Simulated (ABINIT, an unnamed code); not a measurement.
# CaO (P6_3/mmc): G0W0 on several meshes in ABINIT, part 2 of 2

Wanted: mesh dependence and cost of G0W0 for CaO (P6_3/mmc).

ABINIT 10.8.3; LDA and many-body steps on it, plane waves. Known limits of the many-body steps: not at the basis limit; coarse k mesh.

So far. Step 4 (3×3×2): The gap on the mesh goes from 3.02 eV to 4.54 eV, a correction of +1.52 eV. Step 5 (Empty states on the mesh, 3×3×4 mesh, 63 bands): On this mesh the gap is 3.023 eV.

**6. Screening, 3×3×4 mesh, 59 bands, screening to 114.3 eV**

This step: RPA screening on LDA, plane waves, norm-conserving pseudopotentials.

run.abi reads:

```
acell 3*1.0 Angstrom
rprim 
  3.991975824494 -0.000000000024 0.000000000000
  -1.995987912227 3.457152475317 0.000000000000
  0.000000000000 0.000000000000 4.784840010000
ntypat 2
znucl 20 8
natom 4
typat 1 1 2 2
xred 
  0.333333333333 0.666666666667 0.750000000000
  0.666666666667 0.333333333333 0.250000000000
  0.333333333333 0.666666666667 0.250000000000
  0.666666666667 0.333333333333 0.750000000000
pp_dirpath "pseudos"
pseudos "Ca.upf, O.upf"
ecut 36
ngkpt 3 3 4
nshiftk 1
shiftk 0 0 0
kptopt 1
chksymbreak 0
istwfk *1
occopt 1
irdwfk 1
optdriver 3
nband 59
ecuteps 4.2
inclvkb 2
awtr 1
symchi 1
indata_prefix "in"
outdata_prefix "out"
tmpdata_prefix "tmp"
```

Run with:

```bash
$ OMP_NUM_THREADS=1 mpirun -n 4 abinit run.abi > log
```

Numbers of over 12 decimals in the logs are rounded to 6 here.

The log of the run:

```text
.Version 10.8.3 of ABINIT. v10.8.2 released Aug 2026.

 Symmetries : space group P6_3/m m c (#194); Bravais hP (primitive hexag.)
[... echo of the input left out ...]
== DATASET  1 ==================================================================
-   mpi_nproc: 4, omp_nthreads: 1 (-1 if OMP is not activated)

--- !DatasetInfo
iteration_state: {dtset: 1, }
dimensions: {natom: 4, nkpt: 9, mband: 59, nsppol: 1, nspinor: 1, nspden: 1, mpw: 4632, }
cutoff_energies: {ecut:  36.0, pawecutdg:  -1.0, }
electrons: {nelect:   3.20000000E+01, charge:   0.00000000E+00, occopt:   1.00000000E+00, tsmear:   1.00000000E-02, }

 SCREENING: Calculation of the susceptibility and dielectric matrices

 Based on a program developped by R.W. Godby, V. Olevano, G. Onida, and L. Reining.
 Incorporated in ABINIT by V. Olevano, G.-M. Rignanese, and M. Torrent.
.Using double precision arithmetic ; gwpc =  8

[... cell and pseudopotentials left out ...]
--------------------------------------------------------------------------------

 ==== K-mesh for the wavefunctions ====
 Number of points in the irreducible wedge :     9
[... list of points left out ...]
 Together with 24 symmetry operations and time-reversal symmetry
 yields    36 points in the full Brillouin Zone.

 ==== Q-mesh for the screening function ====
 Number of points in the irreducible wedge :     9
[... list of points left out ...]
 Together with 24 symmetry operations and time-reversal symmetry
 yields    36 points in the full Brillouin Zone.

 setmesh: FFT mesh size selected  =    24x   24x   36
          total number of points  =        20736

 vcoul_init : cutoff-mode = AUXILIARY_FUNCTION
 q-points for optical limit:   1
     1)      0.000010    0.000020    0.000030

- screening: taking advantage of time-reversal symmetry
- Maximum band index for partially occupied states nbvw = 16
- Remaining bands to be divided among processors   nbcw = 43
- Number of bands treated by each node ~10

 Number of electrons calculated from density =   32.0000; Expected =   32.0000
 average of density, n =  0.071809
 r_s =    1.4925
 omega_plasma =   25.8491 [eV]

 calculating chi0 at frequencies [eV] :
  1    0.000000E+00    0.000000E+00
  2    0.000000E+00    2.584910E+01

--------------------------------------------------------------------------------
  q-point number  1        q = ( 0.000000, 0.000000, 0.000000) [r.l.u.]
--------------------------------------------------------------------------------
[... chi0 elements left out ...]
 For q-point:  0.000010 0.000020 0.000030
  dielectric constant =   3.2645
  dielectric constant without local fields =   3.6400

  Average fulfillment of the sum rule on Im[epsilon] for q-point    1 :     42.42  [%]
[... wings left out ...]
  q-point number  2        q = ( 0.333333, 0.000000, 0.000000) [r.l.u.]
--------------------------------------------------------------------------------
[... chi0 elements left out ...]
  Average fulfillment of the sum rule on Im[epsilon] for q-point    2 :     53.27  [%]

 [... 7 further q-points ...]
```

Numbers from this step:

```
ε∞ with local fields, on this mesh, along the program's q direction : 3.264
the same without local fields                                       : 3.64
plasma frequency                                                    : 25.85 eV
plane waves in the screening matrix                                 : 177
```

**7. 3×3×4**

This step: G0W0 on LDA, plane waves, norm-conserving pseudopotentials.

Edit run.abi of step 6 so:

```diff
@@ -25,8 +25,15 @@
 irdwfk 1
-optdriver 3
+optdriver 4
 nband 59
+gwcalctyp 0
+ecutsigx 36
+symsigma 1
+nkptgw 1
+kptgw 
+  0.0000000000 0.0000000000 0.0000000000
+bdgw 
+  15 19
 ecuteps 4.2
-inclvkb 2
-awtr 1
-symchi 1
+irdscr 1
+ppmodel 1
 indata_prefix "in"
```

The log of the run:

```text
.Version 10.8.3 of ABINIT. v10.8.2 released Aug 2026.

 Symmetries : space group P6_3/m m c (#194); Bravais hP (primitive hexag.)
[... echo of the input left out ...]
== DATASET  1 ==================================================================
-   mpi_nproc: 4, omp_nthreads: 1 (-1 if OMP is not activated)

--- !DatasetInfo
iteration_state: {dtset: 1, }
dimensions: {natom: 4, nkpt: 9, mband: 59, nsppol: 1, nspinor: 1, nspden: 1, mpw: 4632, }
cutoff_energies: {ecut:  36.0, pawecutdg:  -1.0, }
electrons: {nelect:   3.20000000E+01, charge:   0.00000000E+00, occopt:   1.00000000E+00, tsmear:   1.00000000E-02, }

 SIGMA: Calculation of the GW corrections

 Based on a program developped by R.W. Godby, V. Olevano, G. Onida, and L. Reining.
 Incorporated in ABINIT by V. Olevano, G.-M. Rignanese, and M. Torrent.
.Using double precision arithmetic ; gwpc =  8

[... cell and pseudopotentials left out ...]
--------------------------------------------------------------------------------

 ==== K-mesh for the wavefunctions ====
 Number of points in the irreducible wedge :     9
[... list of points left out ...]
 Together with 24 symmetry operations and time-reversal symmetry
 yields    36 points in the full Brillouin Zone.

 ==== Q-mesh for screening function ====
 Number of points in the irreducible wedge :     9
[... list of points left out ...]
 Together with 24 symmetry operations and time-reversal symmetry
 yields    36 points in the full Brillouin Zone.

 vcoul_init : cutoff-mode = AUXILIARY_FUNCTION
 q-points for optical limit:   1
     1)      0.000010    0.000020    0.000030
 setmesh: FFT mesh size selected  =    36x   36x   50
          total number of points  =        64800

 Number of electrons calculated from density =   32.0000; Expected =   32.0000
[...]
number of q-points in IBZ                           9
 number of symmetry operations                      24
 number of k-points in BZ                           36
 number of q-points in BZ                           36
 number of frequencies for dSigma/dE                 9
 frequency step for dSigma/dE [eV]                0.25
 number of omega for Sigma on real axis              0
 max omega for Sigma on real axis  [eV]           0.00
 zcut for avoiding poles [eV]                     0.10

 EPSILON^-1 parameters (SCR file):
 dimension of the eps^-1 matrix on file            177
 dimension of the eps^-1 matrix used               177
 number of plane-waves for wavefunctions          4603
 number of bands                                    59
 number of q-points in IBZ                           9
 number of frequencies                               2
 number of real frequencies                          1
 number of imag frequencies                          1

 matrix elements of self-energy operator (all in [eV])

 Perturbative Calculation

--- !SelfEnergy_ee
iteration_state: {dtset: 1, }
kpoint     : [   0.000,    0.000,    0.000, ]
spin       : 1
KS_gap     :    3.023
QP_gap     :    4.524
Delta_QP_KS:    1.502
data: !SigmaeeData |
     Band     E0 <VxcDFT>   SigX SigC(E0)      Z dSigC/dE  Sig(E)    E-E0       E
       15   2.107 -17.710 -23.115   4.467   0.787  -0.271 -18.448  -0.738   1.369
       16   3.209 -19.253 -24.364   4.590   0.786  -0.272 -19.662  -0.409   2.800
       17   6.231  -8.817  -4.519  -3.020   0.855  -0.169  -7.724   1.093   7.324
       18   9.232 -13.972  -6.894  -3.641   0.841  -0.189 -11.082   2.890  12.123
       19   9.232 -13.972  -6.894  -3.641   0.841  -0.189 -11.082   2.890  12.123

== END DATASET(S) ==============================================================
================================================================================

 -outvars: echo values of variables after computation  --------
           etotal      0.0000000000E+00
            nband          59
             nkpt           9
          spgroup         194
 [... the other variables as echoed above ...]

 Calculation completed.
```

Numbers from this step:

- G0W0 gap on the points computed: 4.524 eV
- starting gap on the mesh: 3.023 eV
- k of the valence top: 0, 0, 0
- k of the conduction bottom: 0, 0, 0
- Z at the valence top: 0.786
- Z at the conduction bottom: 0.855
- least direct G0W0 gap on the computed points: 4.524 eV

Against G0W0 in ABINIT (3×3×2 mesh, 59 bands, screening to 114.3 eV, Godby-Needs plasmon pole), the gap moves by −0.020 eV.

**8. Side by side**

```tsv
run	mesh	bands	screening cutoff (eV)	DFT gap (eV)	gap on the mesh (eV)	direct (eV)	ε∞ used
3×3×2	3×3×2	59	114.3	3.023	4.544	4.544	3.45
3×3×4	3×3×4	59	114.3	3.023	4.524	4.524	3.26
```

**9. Results**

```json
{"3×3×2": "4.544 eV", "3×3×4": "4.524 eV", "known limits": "not at the basis limit; coarse k mesh"}
```

What this shows: 3×3×4: −0.020 eV against 3×3×2. Bands and cutoff are finite, so the gap is not at the basis limit. The miss can reach some tenths of an eV and take either sign; the mesh is an error of its own. In the G0W0 runs levels were corrected at 1 k point alone, so a gap called «on the mesh» is the least over those, and an edge elsewhere would be missed. The 3×3×2 mesh is coarse for this cell, which bears on the long-range parts of exchange and screening.

[Paths, hosts, dates, memory and timing lines, banners, echoed tables and standing remarks are left out of the program output.]

[Logs are printed without paths, hosts, clocks, repeated set-up lines and the standing remarks that a program may print on its own settings, such as how far it seeks lower states.]

[Runs of the session that timed out or met a known fault of the program may be left out.]

[Hosts, paths, dates, database ids (printed as entryN), source tags and the programs' standing remarks are cut or masked in the printed files.]

[G0W0 gaps are taken among the corrected bands and points alone; a level outside them can change the order at an edge.]

[Where the unnamed code stands beside ABINIT at settings called matched, ABINIT's density can come from a denser mesh and the files from another edition; pairs whose starting gaps differed by over 0.03 eV were left out, so agreement reads better than it is.]
